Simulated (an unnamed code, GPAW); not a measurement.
# Polarisability and absorbance of two-dimensional GaS (model structure), part 2 of 2

Wanted: the polarisability per area and the absorbance of a GaS (model structure) sheet. The structure is a model built here, which may or may not match a known phase. The cell is first relaxed with the unnamed code.

GPAW 26.7.0; DFT, revPBE, plane-wave PAW (GPAW data sets), scalar-relativistic, RPA, optical limit.

So far: Starting point; Relaxation.

### 3. Ground state

First the ground state: is it a metal or has it a gap?

This step: DFT, revPBE, plane-wave PAW (GPAW data sets), scalar-relativistic, ground state (GPAW 26.7.0).

The cell differs from the one that the last finished run ended in (c 32.760 → 20.745 Å).

gs.py reads:

```python
from ase import Atoms
from ase.dft.bandgap import bandgap
from gpaw import GPAW, PW, FermiDirac

atoms = Atoms(['Ga', 'Ga', 'S', 'S'],
              cell=[[3.664025624294, -0.000000005923, 0.000000000000],
                    [1.832012817277, 3.173139267794, 0.000000000000],
                    [0.000000000000, 0.000000000000, 20.744871160000]],
              scaled_positions=[[0.000000000000, 0.000000000000, 0.439986674200],
                                [0.000000000000, 0.000000000000, 0.560013325800],
                                [0.666666666667, 0.666666666667, 0.612107503600],
                                [0.666666666667, 0.666666666667, 0.387892496400]],
              pbc=[True, True, False])
atoms.calc = GPAW(mode=PW(500), xc='revPBE', kpts={'size': (7, 7, 1), 'gamma': True},
                  occupations=FermiDirac(0.05), maxiter=150, txt='gs.txt')
print('energy (eV)', atoms.get_potential_energy())
print('Fermi level (eV)', atoms.calc.get_fermi_level())
print('valence electrons', atoms.calc.get_number_of_electrons())
print('gap (eV)', bandgap(atoms.calc, output=None)[0])
print('direct gap (eV)', bandgap(atoms.calc, direct=True, output=None)[0])
atoms.calc.write('gs.gpw')
```

The run is started by

```bash
OMP_NUM_THREADS=1 python gs.py
```

Numbers of over 12 decimals in the logs are rounded to 6 here.

The log of the run:

```text
__  _  _
 | _ |_)|_||  |
 |__||  | ||/\| - 26.7.0

Versions:
  Python: 3.12.14
  ASE:    3.29.0
  Numpy:  2.5.5
  Scipy:  1.18.1
  Libxc:  7.0.0

Input parameters:
  mode=PW(ecut=500.0),
  kpts=MonkhorstPack(size=(7, 7, 1), gamma=True),
  maxiter=150,
  occupations=Occupations(name='fermi-dirac', width=0.05, fixmagmom=False),
  xc=XC(name='revPBE')

Diagonalizing LCAO Hamiltonian
Converting LCAO to pw mode

                  S

       Ga

       Ga         S

Atoms  # Å, Bohr magnetons
|   | symbol |        x |        y |         z |    initial magnetic moments |
| 0 |     Ga | 0.000000 | 0.000000 |  9.127467 | ( 0.0000,  0.0000,  0.0000) |
| 1 |     Ga | 0.000000 | 0.000000 | 11.617404 | ( 0.0000,  0.0000,  0.0000) |
| 2 |      S | 3.664026 | 2.115426 | 12.698091 | ( 0.0000,  0.0000,  0.0000) |
| 3 |      S | 3.664026 | 2.115426 |  8.046780 | ( 0.0000,  0.0000,  0.0000) |

Unit cell  # Å
| periodic |        x |         y |         z |   lengths |    angles |
|      yes | 3.664026 | -0.000000 |  0.000000 |  3.664026 | 90.000000 |
|      yes | 1.832013 |  3.173139 |  0.000000 |  3.664026 | 90.000000 |
|       no | 0.000000 |  0.000000 | 20.744871 | 20.744871 | 60.000000 |

Number of symmetries: 12
Symmetry operations  # r_c * U_cc + t_c -> r_c
|    | kind |            matrix            |
|  0 |  E   |  1, 0, 0,  0, 1, 0,  0, 0, 1 |
|  1 |  σ   |  1, 0, 0,  0, 1, 0,  0, 0,-1 |
|  2 |  σ   |  1,-1, 0,  0,-1, 0,  0, 0, 1 |
|  3 |  C2  |  1,-1, 0,  0,-1, 0,  0, 0,-1 |
|  4 |  σ   |  0, 1, 0,  1, 0, 0,  0, 0, 1 |
|  5 |  C2  |  0, 1, 0,  1, 0, 0,  0, 0,-1 |
|  6 |  C3  |  0,-1, 0,  1,-1, 0,  0, 0, 1 |
|  7 |  S3  |  0,-1, 0,  1,-1, 0,  0, 0,-1 |
|  8 |  C3  | -1, 1, 0, -1, 0, 0,  0, 0, 1 |
|  9 |  S3  | -1, 1, 0, -1, 0, 0,  0, 0,-1 |
| 10 |  σ   | -1, 0, 0, -1, 1, 0,  0, 0, 1 |
| 11 |  C2  | -1, 0, 0, -1, 1, 0,  0, 0,-1 |

BZ-sampling:
  Number of BZ points: 49
  Number of IBZ points: 8

  Monkhorst-Pack size: [7, 7, 1]
  Monkhorst-Pack shift: [0, 0, 0]

K-points  # in reciprocal-cell coordinates
|   |                                coordinates |     weight |
| 0 | (  0.00000000,   0.00000000,   0.00000000) | 0.02040816 |
| 1 | (  0.14285714,   0.14285714,   0.00000000) | 0.12244898 |
| 2 | (  0.28571429,   0.14285714,   0.00000000) | 0.12244898 |
| 3 | (  0.28571429,   0.28571429,   0.00000000) | 0.12244898 |
| 4 | (  0.42857143,  -0.28571429,   0.00000000) | 0.12244898 |
| 5 | (  0.42857143,  -0.14285714,   0.00000000) | 0.12244898 |
| 6 | (  0.42857143,   0.28571429,   0.00000000) | 0.24489796 |
| 7 | (  0.42857143,   0.42857143,   0.00000000) | 0.12244898 |

Plane wave coefficients: 6195
Cutoff: 500.0 eV

Spin-components: 1 (collinear spins)
Bands:           15
Projectors:      20
Spin-degeneracy: 2
Datatype:        complex128

Parallelization:
  kpt:    1
  domain: 1
  band:   1

Density:
  Valence electrons: 18.0
  Components: 1
  Grid points: [ 20  20 108]
  Charge: 0.0  # |e|

Potential:
  Grid points: [ 20  20 108]

species:
  Ga:
    name:    Gallium
    id:
    Z:       31.0
    valence: 3
    core:    28
    charge:  0.0  # [|e|]
    compensation charges:
      type: gauss
      rc: 0.37  # [Å]
      lmax: 2
    cutoffs:
      filter: 2.06  # [Å]
      core: 4.17  # [Å]
    projectors
    | kind |    occ | energy [eV] | rcut [Å] |
    |   4s |  2.000 |      -8.879 |    1.164 |
    |   4p |  1.000 |      -2.530 |    1.164 |
    |    s |        |      18.332 |    1.164 |
    |    p |        |      24.682 |    1.164 |
    |    d |        |       0.000 |    1.164 |

    Using partial waves for Ga as LCAO basis

  S:
    name:    Sulfur
    id:
    Z:       16.0
    valence: 6
    core:    10
    charge:  0.0  # [|e|]
    compensation charges:
      type: gauss
      rc: 0.24  # [Å]
      lmax: 2
    cutoffs:
      filter: 1.77  # [Å]
      core: 1.66  # [Å]
    projectors
    | kind |    occ | energy [eV] | rcut [Å] |
    |   3s |  2.000 |     -17.230 |    0.974 |
    |   3p |  4.000 |      -6.978 |    0.979 |
    |    s |        |       9.981 |    0.974 |
    |    p |        |      20.234 |    0.979 |
    |    d |        |       0.000 |    0.900 |

    Using partial waves for S as LCAO basis

Reference energy: -127498.669416  # eV

eigensolver:
  PPCG
  Converge bands: occupied
  niter=2

density mixing:
  MSR1-Mixer
  Pratt-step length: 0.05
  Maximum mixing coefficient: 0.75
  Old densities: 10
  SVD Regularization: 0.005
  Good broyden scale: 1.0
  Trust region scale: 1.0
  Backstep threshold: 4.0
  History deletion threshold: 6.0
  Fourier metric: weight=20.0, sigma=0.015

occupation numbers:
  Fermi-Dirac:
    width: 0.0500  # eV

poisson solver:
  ecut: 4000.0  # eV

xc functional:
  name: revPBE with 2 nearest neighbor stencil

convergence criteria:
- Maximum [total energy] change in last 3 cyles: 0.0005 eV / valence electron
- Maximum integral of absolute [dens]ity change: 0.0001 electrons / valence electron
- Maximum integral of absolute [eigenst]ate change: 4e-08 eV^2 / valence electron
maximum number of iterations: 150

SCF iterations
|iter     |      energy | eigst |  dens |
|iter:   1||  -15.910081 | -0.24 |       |
|iter:   2||  -15.842729 | -1.67 | -0.90 |
|iter:   3||  -15.618284 | -1.62 | -0.95 |
|iter:   4||  -15.574731 | -2.21 | -1.32 |
|iter:   5||  -15.576113 | -3.21 | -1.72 |
|iter:   6||  -15.573934c| -3.43 | -2.04 |
|iter:   7||  -15.573973c| -4.64 | -2.77 |
|iter:   8||  -15.573982c| -5.90 | -3.42 |
|iter:   9||  -15.573982c| -6.66 | -3.91 |
|iter:  10||  -15.573982c| -7.57c| -4.63c|

Converged in 10 steps
Energy contributions relative to reference atoms: (reference = -127498.669416)

Energy contributions:
  Kinetic:          30.621427
  Coulomb:         -28.223916
  Zero:              0.194311
  External:          0.000000
  Xc:              -18.165806
  Entropy:          -0.000000
  Spinorbit:         0.000000
  ----------------------------
  Free energy:     -15.573982
  Extrapolated:    -15.573982

dipole moment: (-25.795524, -14.893053, -0.000300)  # |e|*Ang

Fermi level: -1.433
Eigenvalues  # (at kpt = [0.000, 0.000, 0.000])
| band index |      eig [eV] | occ [0-2] |
|          0 |       -15.740 |     2.000 |
|          1 |       -15.568 |     2.000 |
|          2 |        -8.358 |     2.000 |
|          3 |        -5.754 |     2.000 |
|          4 |        -3.541 |     2.000 |
|          5 |        -3.541 |     2.000 |
|          6 |        -3.449 |     2.000 |
|          7 |        -3.449 |     2.000 |
|          8 |        -2.627 |     2.000 |
|          9 |        -0.268 |     0.000 |
|         10 |         0.843 |     0.000 |
|         11 |         2.652 |     0.000 |
|         12 |         2.652 |     0.000 |
|         13 |         3.857 |     0.000 |
|         14 |         3.857 |     0.000 |

Gap: 2.263 eV
Transition (v -> c):
  (s=0, k=1, n=8, [0.14, 0.14, 0.00]) -> (s=0, k=0, n=9, [0.00, 0.00, 0.00])
Direct/indirect transitions are different
Direct gap: 2.359 eV
Transition at: (s=0, k=0, n=8, [0.00, 0.00, 0.00])
vacuum-level: 3.616  # V

--- standard output ---
energy (eV) -15.573982
Fermi level (eV) -1.433109
valence electrons 18.0
gap (eV) 2.262551
direct gap (eV) 2.358833
```

Numbers from this step:

```
energy                 : -15.57 eV
Fermi energy           : -1.433 eV
gap on the k-mesh      : 2.263 eV
direct gap on the mesh : 2.359 eV
electrons              : 18
```

There is a gap, 2.26 eV on this mesh (points off the mesh can give less), so no carriers' term is needed.

### 4. Bands for the response

At the fixed density, many empty bands are solved on the mesh of the response, since the spectrum sums over them.

This step: DFT, revPBE, plane-wave PAW (GPAW data sets), scalar-relativistic, bands at fixed density (GPAW 26.7.0).

nscf.py reads:

```python
from ase.dft.bandgap import bandgap
from gpaw import GPAW, FermiDirac

calc = GPAW('gs.gpw').fixed_density(kpts={'size': (24, 24, 1), 'gamma': True}, nbands=58, convergence={'bands': 52},
                                    occupations=FermiDirac(0.001), txt='nscf.txt')
print('gap (eV)', bandgap(calc, output=None)[0])
print('direct gap (eV)', bandgap(calc, direct=True, output=None)[0])
print('top band over the Fermi level (eV)', min(calc.get_eigenvalues(kpt=k)[51] for k in range(len(calc.get_ibz_k_points()))) - calc.get_fermi_level())
calc.write('full.gpw', mode='all')
```

The run is started by

```bash
OMP_NUM_THREADS=1 python nscf.py
```

The log of the run:

```text
Diagonalizing LCAO Hamiltonian
Converting LCAO to pw mode
convergence criteria:
- Maximum integral of absolute [eigenst]ate change: 4e-08 eV^2 / valence electron
maximum number of iterations: 150

SCF iterations
|iter     |      energy | eigst |  dens |
|iter:   1||             | +3.74 |       |
|iter:   2||             | +2.33 |       |
|iter:   3||             | +1.35 |       |
|iter:   4||             | +0.15 |       |
|iter:   5||             | -0.88 |       |
|iter:   6||             | -1.72 |       |
|iter:   7||             | -2.47 |       |
|iter:   8||             | -3.19 |       |
|iter:   9||             | -3.89 |       |
|iter:  10||             | -4.59 |       |
|iter:  11||             | -5.26 |       |
|iter:  12||             | -5.92 |       |
|iter:  13||             | -6.54 |       |
|iter:  14||             | -7.03 |       |
|iter:  15||             | -7.42c|       |
SCF steps: 15
  __  _  _
 | _ |_)|_||  |
 |__||  | ||/\| - 26.7.0

Versions:
  Python: 3.12.14
  ASE:    3.29.0
  Numpy:  2.5.5
  Scipy:  1.18.1
  Libxc:  7.0.0

Input parameters:
  mode=PW(ecut=500.0),
  convergence={'bands': 52},
  gpts=array([ 20,  20, 108]),
  kpts=MonkhorstPack(size=(24, 24, 1), gamma=True),
  maxiter=150,
  nbands=58,
  occupations=Occupations(name='fermi-dirac', width=0.001, fixmagmom=False),
  parallel={},
  xc=XC(name='revPBE')

--- standard output ---
gap (eV) 2.258789
direct gap (eV) 2.358833
top band over the Fermi level (eV) 17.747324
```

Numbers from this step:

```
gap on the k-mesh : 2.259 eV
```

### 5. Dielectric function, RPA

Local fields let the induced charge screen the field inside the cell, which as a rule lowers ε, most along directions where the density is uneven.

This step: DFT, revPBE, plane-wave PAW (GPAW data sets), scalar-relativistic, RPA, optical limit (GPAW 26.7.0).

df.py reads:

```python
from gpaw.response.df import DielectricFunction

df = DielectricFunction('full.gpw', frequencies={'type': 'nonlinear', 'domega0': 0.03, 'omega2': 8},
                        ecut=50,
                        eta=0.15,
                        nbands=52,
                        truncation='2D',
                        txt='df.txt')
for direction in ['x', 'z']:
    df.get_polarizability(xc='RPA', direction=direction, filename=f'df_{direction}.csv')
```

The run is started by

```bash
OMP_NUM_THREADS=1 python df.py
```

The log of the run:

```text
Using integrator: PointIntegrator
NonLinearFrequencyDescriptor(from 0.000 to 34.099 eV, 412 points)
Nonperiodic BCs:  [False False  True]
Using integrator: PointIntegrator
NonLinearFrequencyDescriptor(from 0.000 to 34.099 eV, 412 points)
Nonperiodic BCs:  [False False  True]

Calculating chi0 body with:
    Ground state adapter containing:
    Number of spins: 1
    Number of kpoints: 576
    Number of irreducible kpoints: 61
    Number of completely occupied states: 9
    Number of partially occupied states: 9

    Linear response parametrization:
    q_c: [0.0, 0.0, 0.0]
    Number of frequency points: 412
    Planewave cutoff: 50.0
    Number of bands: 52
    Number of planewaves: 191
    Broadening (eta): 0.15

Integrating chi0 body.

Symmetries of q_c:
    Direct symmetries (Uq -> q): 12
    Indirect symmetries (TUq -> q): 12
In total 24 allowed symmetries.

61 groups of equivalent kpoints. 89.409722% reduction.

Integral kind: spectral function

Calculating chi0 optical extensions with:
    Ground state adapter containing:
    Number of spins: 1
    Number of kpoints: 576
    Number of irreducible kpoints: 61
    Number of completely occupied states: 9
    Number of partially occupied states: 9

    Linear response parametrization:
    Number of frequency points: 412
    Planewave cutoff: 50.0
    Number of bands: 52
    Number of planewaves: 191
    Broadening (eta): 0.15
Integrating chi0 head and wings.

Symmetries of q_c:
    Direct symmetries (Uq -> q): 12
    Indirect symmetries (TUq -> q): 12
In total 24 allowed symmetries.

61 groups of equivalent kpoints. 89.409722% reduction.

Integral kind: spectral function wings
```

This step gave:

| Quantity | Value |
| --- | --- |
| static polarisability along x | 3.225 Å |
| strongest absorbance peak | 5.225 eV |
| peak absorbance | 21.93 % |

Values under the direct gap are tails of Lorentzian lines. The absorbance of the free sheet, E ∥ x by photon energy; read off at these points:

```csv
photon energy (eV),"absorbance of the free sheet, E ∥ x (%)"
0.00,0
0.50,0.00579
1.00,0.0250
1.50,0.0646
2.00,0.144
2.50,0.336
3.00,1.25
3.50,5.04
4.00,8.10
4.50,10.8
5.00,21.2
5.22,21.9
5.50,18.2
6.00,13.9
6.50,12.3
7.00,13.5
7.27,14.8
7.50,14.1
8.00,11.9
8.50,10.4
9.00,8.98
9.50,7.36
10.00,6.88
10.50,6.99
11.00,6.77
11.50,5.50
12.00,4.79
12.50,5.17
13.00,4.11
13.50,3.53
14.00,3.22
14.50,2.90
15.00,3.01
15.50,2.86
16.00,2.72
16.50,2.77
17.00,2.79
17.50,2.53
```

Values under the direct gap are tails of Lorentzian lines. The Im polarisability per area by photon energy; read off at these points:

```csv
photon energy (eV),E ∥ x (Å),E ∥ z (Å)
0.0,0,0
1.0,0.0392,0.00103
2.0,0.114,0.00315
3.0,0.665,0.0156
4.0,3.48,0.0286
5.0,8.64,0.0526
6.0,4.25,0.0907
7.0,3.53,0.0911
8.0,2.66,0.0933
9.0,1.73,0.129
10.0,1.16,0.288
11.0,1.04,0.232
12.0,0.660,0.296
13.0,0.519,0.389
14.0,0.374,0.644
15.0,0.326,0.880
16.0,0.275,1.09
17.0,0.265,1.22
17.5,0.233,1.49
```

Table of Re polarisability per area by photon energy:

```csv
photon energy (eV),E ∥ x (Å),E ∥ z (Å)
0,3.22,0.483
1,3.35,0.486
2,3.81,0.498
3,5.39,0.511
4,5.40,0.530
5,2.37,0.570
6,-1.43,0.541
7,-0.723,0.576
8,-2.00,0.596
9,-1.65,0.671
10,-1.16,0.724
11,-1.26,0.635
12,-1.05,0.820
13,-0.980,0.767
14,-0.815,0.738
15,-0.659,0.829
16,-0.567,0.531
17,-0.493,0.501
```

The absorbance of the free sheet, E ∥ x has its highest peak at 5.22 eV. 

### 6. Results

- static polarisability along x: 3.22 Å
- strongest absorbance peak: 5.22 eV
- peak absorbance: 21.9 %

**Reading.** At this level (revPBE, RPA) the GaS sheet has a static in-plane polarisability of 3.22 Å and absorbs 0.2 % of green light at normal incidence. In the base run the highest peak of the absorbance is 21.9 % of normally incident light, at 5.22 eV (E ∥ x, up to 18 eV). On the mesh the gap is 2.26 eV and the least direct gap 2.36 eV, so on this mesh the band edges lie at different points. Excitons and phonon-assisted transitions are missing; revPBE gaps are as a rule too small, which pulls the onset down and the polarisability up. The sum runs over mesh points, so small or evenly spaced maxima can still be ripples of the mesh. The curves end at 18 eV, about where the summed bands run out. GPAW gives the polarisability directly, with the Coulomb interaction cut off across the sheet. Besides steps told in other documents, this task had 1 step that the program refused or didn't finish; those not told in a step above aren't shown.

[Machine, clock and banner lines and Python warnings are left out of the logs.]

[Logs are printed without paths, hosts, clocks, repeated set-up lines and the standing remarks that a program may print on its own settings, such as how far it seeks lower states.]

[Hosts, paths, dates, database ids (printed as entryN), source tags and the programs' standing remarks are cut or masked in the printed files.]
